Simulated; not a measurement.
## Optical response of a layer of Li2H2Pt (model structure)

Wanted: the polarisability per area and the absorbance of a Li2H2Pt (model structure) sheet. The cell was made here by substitution or stacking, whether or not such a phase is known.

Method: DFT, PBE, plane-wave PAW, default files, scalar-relativistic, independent-particle optical response without local fields.

### 1. The structure

The cell holds 5 atoms: 1 Pt, 2 Li and 2 H. Cell: a = 3.061 Å, b = 4.328 Å, c = 30.449 Å, α = 90.0°, β = 90.0°, γ = 45.0°. All Pd replaced by Pt in a single layer of Li2H2Pd. Vacuum lies along c. The height across the vacuum is the one that the program set for its solve, not the one typed.

### 2. Relaxation

The structure was built or cut out here, so it is relaxed before any spectrum is computed.

This step: DFT, PBE, plane-wave PAW, default files, scalar-relativistic, relaxation.

input.yaml

```yaml
crystal:
  lattice:
    - [3.06066886, 0.0, 0.0]
    - [3.06066886, 3.06066886, 0.0]
    - [0.0, 0.0, 19.34437535]
  atoms:
    - { symbol: Pt, position: [0.0, 0.0, 0.5] }
    - { symbol: Li, position: [0.0, 0.5, 0.42362588] }
    - { symbol: Li, position: [0.0, 0.5, 0.57637412] }
    - { symbol: H, position: [0.0, 0.0, 0.41406762] }
    - { symbol: H, position: [0.0, 0.0, 0.58593238] }
  periodic: [true, true, false]
kpoints:
  mp_grid: { grid: [12, 12, 1] }
scf:
  occupations: { method: fermi_dirac, width: 0.05 }
hamiltonian:
  xc: pbe
  pseudopotentials: { kind: paw }
output:
  forces: true
  stress: true
relax:
  f_tol: 0.02
  max_steps: 50
  cell: {}
```

Run with:

```
$ dft run input.yaml --threads 4 --pin off --max-ram 8192MiB --backend cpu --events-out ev --progress --plain --runs-dir out
```

Numbers of over 12 decimals in the logs are rounded to 6 here.

Output:

```text
Warning: crystal.periodic: the lattice vector that does not repeat stood 0.000° off the slab's normal, 19.344 Å along it as the deck builds it. The run solves the slab on a vector along the normal, 30.449 Å long, with every atom where it was (on the deck's vector they left 16.02 Å outside them, and the widest stretch free of ions among them is 1.48 Å). A fractional position that the run reports is one of the run's ce [...]
crystal.periodic: the lattice vector that does not repeat stood 0.000° off the slab's normal, 19.344 Å along it as the deck builds it. The run solves the slab on a vector along the normal, 30.449 Å long, with every atom where it was (on the deck's vector they left 16.02 Å outside them, and the widest stretch free of ions among them is 1.48 Å). A fractional position that the run reports is one of the run's cell, which [...]
Engine: dft, x86_64-unknown-linux-gnu
Pseudopotentials: kind: paw
Pseudopotential: Pt, paw, valence charge 18, recommended cutoff 420 eV (normal), Pt.paw
Pseudopotential: Li, paw, valence charge 3, recommended cutoff 420 eV (normal), Li.paw
Pseudopotential: H, paw, valence charge 1, recommended cutoff 420 eV (normal), H.paw
Functional definition: PBE
  parameter kappa = 0.804
  parameter beta = 0.066725
  exchange = pbe_x(kappa = kappa, mu = beta*pi^2/3)
  correlation = pbe_c(beta = beta)
Crystal: 5 atoms, lattice volume = 285.239 Å³
Basis set: ecut = 420 eV, 5541 PW (Γ), exchange–correlation on 48×60×432 points (8 copies of the dense FFT grid, shifted against one another)
Bands: 18, of which v1, the nominal top of the filled ones, is band 13 counted from 1 (12 counted from 0)
Symmetry: 16 space group operations
Space group: P4/mmm (ITA 123), of the structure as read, at distance tolerance 6.6e-5 Å
k-points: 28 of 144
Non-local potential: Pt, projectors of the file, l = 0: 3, l = 1: 2, l = 2: 2, l = 3: 1
Non-local potential: Li, projectors of the file, l = 0: 3, l = 1: 2, l = 2: 1
Non-local potential: H, projectors of the file, l = 0: 2, l = 1: 1
PAW form: soft (Blöchl's): semilocal exchange-correlation on the pseudo side does not see the compensation charge
PAW one-centre angular grid: Pt, 590 points (default); XC on 64 Gauss nodes
PAW one-centre angular grid: Li, 110 points (default); XC on 64 Gauss nodes
PAW one-centre angular grid: H, 110 points (default); XC on 64 Gauss nodes
Initial density: superposition of atomic densities (neutral atoms: chi_scale 0, normalization atom), corrected by the library's trained network
Initial wavefunctions: pseudopotential atomic-orbital guess
Functional: x = pbe(κ = 0.804, μ = 0.219515), c = pbe(β = 0.066725)
SCF iter   1: F=—  HF=-12966.332715 eV  |F-HF|=—  |Δ(HF+E_count)|=         —  Δρ=2.74e-3  dr2=1.80e-2  ethr=1.77e-3  ⟨swp⟩=11.4  Hψ=3890  notcnv=0
preconditioner: auto → LDOS  [metal: Δε(μ)=0.037 eV  Ē_g=7.092 eV  σ=0.050 eV  W_gap=0.18  n_scr=16 (ndim 8)  ℏωp=8.2 eV  f_vac=0.775  D(μ)=1.31/eV (n_scr^D=8)  β→1.0]
SCF iter   2: F=—  HF=-12966.332799 eV  |F-HF|=—  |Δ(HF+E_count)|=   8.42e-5  Δρ=1.24e-3  dr2=4.79e-3  ethr=6.94e-5  ⟨swp⟩=3.4  Hψ=1512  notcnv=0  defer=7
SCF iter   3: F=—  HF=-12966.333000 eV  |F-HF|=—  |Δ(HF+E_count)|=   2.01e-4  Δρ=4.54e-4  dr2=9.68e-4  ethr=1.84e-5  ⟨swp⟩=2.7  Hψ=990  notcnv=0  defer=7
SCF iter   4: F=—  HF=-12966.332809 eV  |F-HF|=—  |Δ(HF+E_count)|=   1.91e-4  Δρ=1.01e-4  dr2=1.39e-4  ethr=3.72e-6  ⟨swp⟩=3.4  Hψ=1056  notcnv=0  defer=7
SCF iter   5: F=—  HF=-12966.332815 eV  |F-HF|=—  |Δ(HF+E_count)|=   6.40e-6  Δρ=7.54e-5  dr2=3.20e-5  ethr=5.36e-7  ⟨swp⟩=2.2  Hψ=731  notcnv=0  defer=7
SCF iter   6: F=—  HF=-12966.332898 eV  |F-HF|=—  |Δ(HF+E_count)|=   8.22e-5  Δρ=1.47e-5  dr2=4.82e-7  ethr=1.23e-7  ⟨swp⟩=2.5  Hψ=763  notcnv=0  defer=7
SCF iter   7: F=-12966.332898 eV  HF=-12966.332898 eV  |F-HF|=5.38e-9  |Δ(HF+E_count)|=   4.74e-7  Δρ=3.62e-6  dr2=6.72e-8  ethr=3.85e-10  ⟨swp⟩=7.2  Hψ=2308  notcnv=0
SCF 1 converged in 7 iterations: F = -12966.332898 eV  dr2 = 6.72e-8
  greatest PAW one-centre occupation: 1.000 electrons in one spin orbital (limit 2), on the Pt atom at site 0 (counted from 0), in its partial waves of l = 0
relax step   1: F+E_penalty+E_count = -12966.33289816 eV  Δ(F+E_penalty+E_count) = +0.000e0 eV  max|allowed force component| = 2.413e-1 eV/Å  Δτ_max = 0.0000 Å  P = -0.068 N/m  Ω = 285.239 Å³  fix = [c, alpha, beta]  reactions: c +0.000 N/m  (7 SCF iters, dr2 threshold 1.00e-7 eV, accepted)
Crystal: 5 atoms, lattice volume = 287.863 Å³
Basis set: ecut = 420 eV, 5645 PW (Γ), exchange–correlation on 48×60×432 points (8 copies of the dense FFT grid, shifted against one another)
Initial density: handed on by an earlier stage of this run
Initial wavefunctions: those handed on with the density
iter 1 solved again at ethr=2.28e-4 eV; its pass at ethr=3.10e-3 eV (dr2=5.92e-2 eV) is discarded
SCF iter   1: F=—  HF=-12966.362044 eV  |F-HF|=—  |Δ(HF+E_count)|=         —  Δρ=2.56e-3  dr2=5.63e-2  ethr=2.28e-4  ⟨swp⟩=2.0  Hψ=3333  notcnv=0
preconditioner: auto → LDOS  [metal: Δε(μ)=0.081 eV  Ē_g=7.264 eV  σ=0.050 eV  W_gap=0.39  n_scr=16 (ndim 8)  ℏωp=8.2 eV  f_vac=0.792  D(μ)=0.79/eV (n_scr^D=6)  β→1.0]
SCF iter   2: F=—  HF=-12966.358733 eV  |F-HF|=—  |Δ(HF+E_count)|=   3.31e-3  Δρ=2.68e-3  dr2=8.28e-2  ethr=2.17e-4  ⟨swp⟩=4.0  Hψ=1225  notcnv=0
SCF iter   3: F=—  HF=-12966.349859 eV  |F-HF|=—  |Δ(HF+E_count)|=   8.87e-3  Δρ=5.14e-4  dr2=1.69e-3  ethr=2.17e-4  ⟨swp⟩=3.1  Hψ=1056  notcnv=0  defer=6
SCF iter   4: F=—  HF=-12966.349781 eV  |F-HF|=—  |Δ(HF+E_count)|=   7.83e-5  Δρ=1.39e-4  dr2=1.30e-4  ethr=6.51e-6  ⟨swp⟩=2.4  Hψ=831  notcnv=0  defer=6
SCF iter   5: F=—  HF=-12966.349864 eV  |F-HF|=—  |Δ(HF+E_count)|=   8.26e-5  Δρ=5.22e-5  dr2=1.10e-5  ethr=4.99e-7  ⟨swp⟩=2.9  Hψ=859  notcnv=0  defer=6
SCF iter   6: F=—  HF=-12966.349864 eV  |F-HF|=—  |Δ(HF+E_count)|=   4.59e-7  Δρ=2.00e-5  dr2=2.65e-6  ethr=4.24e-8  ⟨swp⟩=2.7  Hψ=781  notcnv=0  defer=6
SCF iter   7: F=-12966.349865 eV  HF=-12966.349865 eV  |F-HF|=8.48e-8  |Δ(HF+E_count)|=   5.65e-7  Δρ=4.98e-6  dr2=1.08e-7  ethr=1.92e-9  ⟨swp⟩=4.8  Hψ=2414  notcnv=0
SCF 2 converged in 7 iterations: F = -12966.349865 eV  dr2 = 1.08e-7
relax step   2: F+E_penalty+E_count = -12966.34986479 eV  Δ(F+E_penalty+E_count) = -1.697e-2 eV  max|allowed force component| = 8.943e-2 eV/Å  Δτ_max = 0.0896 Å  P = +1.065 N/m  Ω = 287.863 Å³  energy of the carried Pulay correction = -2.860e-4 eV  fix = [c, alpha, beta]  reactions: c +0.000 N/m  (7 SCF iters, dr2 threshold 5.00e-7 eV, accepted)
Crystal: 5 atoms, lattice volume = 292.338 Å³
Basis set: ecut = 420 eV, 5741 PW (Γ), exchange–correlation on 48×60×432 points (8 copies of the dense FFT grid, shifted against one another)
iter 1 solved again at ethr=2.99e-5 eV; its pass at ethr=3.10e-3 eV (dr2=7.76e-3 eV) is discarded
SCF iter   1: F=—  HF=-12966.358309 eV  |F-HF|=—  |Δ(HF+E_count)|=         —  Δρ=1.23e-3  dr2=8.01e-3  ethr=2.99e-5  ⟨swp⟩=2.0  Hψ=3138  notcnv=0
preconditioner: auto → LDOS  [metal: Δε(μ)=0.078 eV  Ē_g=7.070 eV  σ=0.050 eV  W_gap=0.37  n_scr=16 (ndim 8)  ℏωp=8.1 eV  f_vac=0.793  D(μ)=0.94/eV (n_scr^D=6)  β→1.0]
SCF iter   2: F=—  HF=-12966.357199 eV  |F-HF|=—  |Δ(HF+E_count)|=   1.11e-3  Δρ=9.55e-4  dr2=3.70e-3  ethr=2.99e-5  ⟨swp⟩=2.6  Hψ=925  notcnv=0
SCF iter   3: F=—  HF=-12966.356981 eV  |F-HF|=—  |Δ(HF+E_count)|=   2.18e-4  Δρ=2.08e-4  dr2=1.93e-4  ethr=1.42e-5  ⟨swp⟩=2.8  Hψ=944  notcnv=0
SCF iter   4: F=—  HF=-12966.357052 eV  |F-HF|=—  |Δ(HF+E_count)|=   7.11e-5  Δρ=2.49e-5  dr2=3.06e-6  ethr=7.43e-7  ⟨swp⟩=2.8  Hψ=875  notcnv=0
SCF iter   5: F=-12966.357060 eV  HF=-12966.357060 eV  |F-HF|=9.74e-8  |Δ(HF+E_count)|=   8.13e-6  Δρ=8.66e-6  dr2=4.76e-7  ethr=1.92e-9  ⟨swp⟩=6.7  Hψ=2133  notcnv=0
SCF 3 converged in 5 iterations: F = -12966.357060 eV  dr2 = 4.76e-7
relax step   3: F+E_penalty+E_count = -12966.35705969 eV  Δ(F+E_penalty+E_count) = -7.195e-3 eV  max|allowed force component| = 4.840e-2 eV/Å  Δτ_max = 0.0097 Å  P = +0.657 N/m  Ω = 292.338 Å³  energy of the carried Pulay correction = -7.677e-4 eV  fix = [c, alpha, beta]  reactions: c +0.000 N/m  (5 SCF iters, dr2 threshold 5.00e-7 eV, accepted)
[...]
relax step   4: F+E_penalty+E_count = -12966.35564638 eV  Δ(F+E_penalty+E_count) = +1.413e-3 eV  max|allowed force component| = 1.070e-1 eV/Å  Δτ_max = 0.0497 Å  P = -0.320 N/m  Ω = 304.038 Å³  energy of the carried Pulay correction = -1.993e-3 eV  fix = [c, alpha, beta]  (6 SCF iters, dr2 threshold 5.00e-7 eV, rejected (line search))
[...]
relax step   5: F+E_penalty+E_count = -12966.36114631 eV  Δ(F+E_penalty+E_count) = -4.087e-3 eV  max|allowed force component| = 3.809e-3 eV/Å  Δτ_max = 0.0157 Å  P = +0.118 N/m  Ω = 298.159 Å³  energy of the carried Pulay correction = -1.383e-3 eV  fix = [c, alpha, beta]  reactions: c +0.000 N/m  (8 SCF iters, accepted)
[...]
relax step   6: F+E_penalty+E_count = -12966.36116286 eV  Δ(F+E_penalty+E_count) = -1.655e-5 eV  max|allowed force component| = 9.980e-4 eV/Å  Δτ_max = 0.0015 Å  P = +0.008 N/m  Ω = 299.129 Å³  energy of the carried Pulay correction = -1.485e-3 eV  fix = [c, alpha, beta]  reactions: c +0.000 N/m  (5 SCF iters, dr2 threshold 1.95e-8 eV, accepted)
Initial wavefunctions: pseudopotential atomic-orbital guess (no wavefunctions were taken with the density)
iter 1 solved again at ethr=4.75e-6 eV; its pass at ethr=3.10e-3 eV (dr2=1.23e-3 eV) is discarded
SCF iter   1: F=—  HF=-12966.360573 eV  |F-HF|=—  |Δ(HF+E_count)|=         —  Δρ=1.12e-4  dr2=2.30e-6  ethr=4.75e-6  ⟨swp⟩=3.9  Hψ=5157  notcnv=0
eigensolver tolerance schedule: the retry pair's looser diagonalisation over-reported the residual by 536.35 of it (diagonalisation noise at 4.63 of the residual, at the tolerance the schedule requests for it); recorded, not acted on — ethr = c·dr2/N_el stays at c = 1.0e-1
preconditioner: auto → LDOS  [metal: Δε(μ)=0.075 eV  Ē_g=6.922 eV  σ=0.050 eV  W_gap=0.36  n_scr=16 (ndim 8)  ℏωp=8.0 eV  f_vac=0.794  D(μ)=0.86/eV (n_scr^D=6)  β→1.0]
SCF iter   2: F=—  HF=-12966.362817 eV  |F-HF|=—  |Δ(HF+E_count)|=   2.24e-3  Δρ=1.75e-5  dr2=1.66e-6  ethr=8.83e-9  ⟨swp⟩=4.6  Hψ=1549  notcnv=0
SCF iter   3: F=—  HF=-12966.362802 eV  |F-HF|=—  |Δ(HF+E_count)|=   1.48e-5  Δρ=7.03e-6  dr2=1.36e-7  ethr=6.38e-9  ⟨swp⟩=2.7  Hψ=936  notcnv=0
SCF iter   4: F=—  HF=-12966.362815 eV  |F-HF|=—  |Δ(HF+E_count)|=   1.25e-5  Δρ=2.51e-6  dr2=1.84e-8  ethr=5.23e-10  ⟨swp⟩=3.2  Hψ=965  notcnv=0
SCF iter   5: F=—  HF=-12966.362816 eV  |F-HF|=—  |Δ(HF+E_count)|=   1.27e-6  Δρ=6.11e-7  dr2=1.13e-9  ethr=7.07e-11  ⟨swp⟩=3.0  Hψ=856  notcnv=0
SCF iter   6: F=—  HF=-12966.362816 eV  |F-HF|=—  |Δ(HF+E_count)|=   2.54e-7  Δρ=1.20e-7  dr2=3.52e-11  ethr=4.36e-12  ⟨swp⟩=2.9  Hψ=921  notcnv=0
SCF iter   7: F=-12966.362816 eV  HF=-12966.362816 eV  |F-HF|=3.80e-9  |Δ(HF+E_count)|=   3.45e-8  Δρ=2.33e-8  dr2=2.14e-12  ethr=1.00e-12  ⟨swp⟩=8.8  Hψ=2776  notcnv=0
SCF 7 converged in 7 iterations: F = -12966.362816 eV  dr2 = 2.14e-12
relax step   7: F+E_penalty+E_count = -12966.36281641 eV  Δ(F+E_penalty+E_count) = -1.654e-3 eV  max|allowed force component| = 9.552e-4 eV/Å  Δτ_max = 0.0000 Å  P = +0.020 N/m  Ω = 299.129 Å³  fix = [c, alpha, beta]  reactions: c +0.000 N/m  stress off target by 2.04e-2 N/m on what of the cell is left free  SCF on the basis re-selected at this cell (its energy is not comparable with the rows above)  (7 SCF iters)
basis re-selected at this cell: Δ(F+E_penalty+E_count) = -1.654e-3 eV, ΔP = +0.012 N/m vs the last step (what re-selecting the basis moved, of the pressure what is left beyond the Pulay correction that the steps carried, after the strain that the cell walked since its last selection, with what the two solves' SCF thresholds leave and, on support functions, any second-order correction that the steps lacked; it is no m [...]
SCF converged after 7 iterations
Free energy (F): -12966.362816 eV
Harris-Foulkes:  -12966.362816 eV  (|F-HF|=3.80e-9)
Internal energy: -12966.355760 eV  (E = F + TS)
E sigma→0 (E₀):  -12966.359288 eV
Entropy (-TS):   -0.007057 eV (-1.411 meV/atom)
Fermi energy:    -1.938569 eV
--- Per-component energies (eV) ---
  E_band       = -800.308703
  E_kinetic    = 710.735234
  E_local      = -43377.726603  (includes V_loc(G=0)·N_el)
  E_nonlocal   = 135.251017
  E_hartree    = 21201.195997
  E_xc         = -302.531763
  E_vxc        = -355.352744  (∫ρ·V_xc dr)
  E_paw        = -9497.098521  (= ΣΔE_a)
  E_vpaw       = -315.605757  (= ΣTr[D̂ρ^β])
  E_aug_tail   = -0.002022  (compensation charges beyond the density's cutoff)
  E_ewald      = 18163.820900
  E_smearing   = -0.007057  (= −TS)
  E_closure    = -0.000000  (closes the sum)
  Σ components = -12966.362816   (vs F -12966.362816, Δ=0.00e0)
--- Forces (eV/Å), atoms counted from 1 ---
  atom   1  Pt    -0.00000000    -0.00000000     0.00000000
  atom   2  Li     0.00000000     0.00000000    -0.00095519
  atom   3  Li     0.00000000     0.00000000     0.00095519
  atom   4  H      0.00000000     0.00000000     0.00063174
  atom   5  H      0.00000000     0.00000000    -0.00063174
  max |Σ_I F_I| component: 1.08e-19 eV/Å
--- 2D stress c σ (N/m, compression-positive) ---
        0.020404       0.000000       0.000000
        0.000000       0.020404       0.000000
        0.000000       0.000000       0.000000
  P = ½ c Tr σ = 0.0204 N/m
--- Relaxed structure (6 steps of the walk, 5 accepted, 1 SCFs on fresh bases) ---
  F+E_penalty+E_count = -12966.36281641 eV   max|allowed force component| = 9.552e-4 eV/Å   (the final SCF, on the basis selected at the relaxed cell)
  cell:  # Å, volume = 299.1291 Å³
    - [3.134304, 0, 0.0]
    - [3.134304, 3.134304, 0.0]
    - [0.0, 0.0, 30.449233]
  atoms:
    - { symbol: Pt, position: [0, 0, 0.317650] }
    - { symbol: Li, position: [0.0, 0.5, 0.272958] }
    - { symbol: Li, position: [0.0, 0.5, 0.362341] }
    - { symbol: H, position: [0, 0, 0.262670] }
    - { symbol: H, position: [0, 0, 0.372629] }
```

Elapsed: 14 s, on 4 threads of Intel Xeon Platinum 8488C (Sapphire Rapids), shared host; peak memory 0.72 GiB.

With the open boundary the program solves in a cell lengthened to 30.4 Å along the normal; volumes below are of that cell.

Step by step:

| step | energy less that of the first step (eV) | largest force component (eV/Å) | volume (Å³) |
| --- | --- | --- | --- |
| 1 | 0.0000 | 0.2413 | 285.24 |
| 2 | -0.0170 | 0.0894 | 287.86 |
| 3 | -0.0242 | 0.0484 | 292.34 |
| 4 | -0.0227 | 0.1070 | 304.04 |
| 5 | -0.0282 | 0.0038 | 298.16 |
| 6 | -0.0283 | 0.0010 | 299.13 |
| 7* | -0.0299 | 0.0010 | 299.13 |

Relaxation steps marked * repeat the geometry before them on a plane-wave basis chosen anew for their cell, so energy and pressure can jump there. Relaxation step 4 was tried and not accepted.

Forces are held to the 16 operations that the run works with; a distortion that breaks them can't arise in this run.

| cell as run | before | after | change |
| --- | --- | --- | --- |
| a (Å) | 3.061 | 3.134 | +2.4 % |
| b (Å) | 4.328 | 4.433 | +2.4 % |

The atoms that moved most (Å, along periodic axes as changes of fractional coordinates times the final cell, across vacuum about the mean position):

| atom | dx | dy | dz | length |
| --- | --- | --- | --- | --- |
| Li2 | 0.000 | 0.000 | 0.117 | 0.117 |
| Li3 | 0.000 | 0.000 | -0.117 | 0.117 |
| H5 | 0.000 | 0.000 | 0.012 | 0.012 |
| H4 | 0.000 | 0.000 | -0.012 | 0.012 |

The relaxed structure:

```cif
data_structure
_symmetry_space_group_name_H-M 'P 1'
_symmetry_Int_Tables_number 1
_cell_length_a 3.1343
_cell_length_b 4.4326
_cell_length_c 30.4492
_cell_angle_alpha 90.000
_cell_angle_beta 90.000
_cell_angle_gamma 45.000
_cell_volume 299.13
loop_
_atom_site_label
_atom_site_type_symbol
_atom_site_fract_x
_atom_site_fract_y
_atom_site_fract_z
_atom_site_occupancy
Pt1 Pt 0.00000 0.00000 0.31765 1
Li2 Li 0.00000 0.50000 0.27296 1
Li3 Li 0.00000 0.50000 0.36234 1
H4 H 0.00000 0.00000 0.26267 1
H5 H 0.00000 0.00000 0.37263 1
```

The relaxation ends with a largest force component of 9.6e-4 eV/Å.

[end of part 1 of 2]

[Logs are printed without paths, hosts, clocks, repeated set-up lines and the standing remarks that a program may print on its own settings, such as how far it seeks lower states.]

[Hosts, paths, dates, database ids (printed as entryN), source tags and the programs' standing remarks are cut or masked in the printed files.]
